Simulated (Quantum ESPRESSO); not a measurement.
# MgS: electronic free energy of the static lattice less the lowest against volume, fitted and tested on a withheld row

System: MgS, 1 Mg and 1 S in the cell, space group F-43m. From the study “MgS (F-43m): a worked LO-TO splitting”.

Method: DFT LDA, scalar-relativistic, plane waves, PseudoDojo norm-conserving pseudopotentials (Quantum ESPRESSO 7.5). Settings shared by all rows: cutoff 92 Ry, 8×8×8 k-mesh, fixed occupations, SCF threshold 1.00e-12 Ry.

Each row is one run; the cell is scaled evenly and the fractional positions agree within 0.0002.

The table, with one value held back (times on 4 MPI ranks of Intel Xeon Platinum 8488C (Sapphire Rapids), shared host):

```
volume (Å³/atom)  electronic free energy of the static lattice less the lowest (meV/atom)   time
          20.594                                                                    16.80  6.6 s
          21.251                                                                     3.99  7.9 s
          21.909                                                                     0.00  6.8 s
          22.566                                                                        ?   11 s
          23.223                                                                    13.67   11 s
```

**Question.** What electronic free energy of the static lattice less the lowest should the row at volume = 22.566 Å³/atom hold? Fit a suitable law to the other rows.

**Law.** Energy against volume follows the Birch–Murnaghan form, which is a polynomial in the Eulerian strain: second order (which fixes B′ at 4), a parabola in t = (V/21.909)^(−2/3) − 1. In symbols, E = c0 + c1 t + c2 t², with electronic free energy of the static lattice less the lowest in meV/atom.

**Fit.** Least squares on 4 rows gives c0 = -0.0050106, c1 = 0.78705 and c2 = 9448.71.

```
volume (Å³/atom)          t  computed     fit  computed − fit
          20.594   0.042128     16.80  16.798           0.002
          21.251   0.020537      3.99   3.996          -0.006
          21.909          0      0.00  -0.005           0.005
          23.223  -0.038086     13.67  13.671          -0.001
```

The slope vanishes at t = -4.17e-5, so the minimum lies at V = 21.909 × (1 + t)^(−3/2) = 21.91 Å³/atom. There B = V d²E/dV² = (4/9)(1 + t)² (d²E/dt²) / V = 61.4 GPa.

**Prediction.** At volume = 22.566 Å³/atom, t = -0.019505, so the law predicts 3.574 meV/atom. The computed value is 3.58 meV/atom, within one unit of its last digit of the prediction. The row lies between fitted rows, so this is an interpolation.

[Host names and launcher messages were left out of these logs when they were recorded.]

[Logs are printed without paths, hosts, clocks, repeated set-up lines and the standing remarks that a program may print on its own settings, such as how far it seeks lower states.]

[Hosts, paths, dates, database ids (printed as entryN), source tags and the programs' standing remarks are cut or masked in the printed files.]
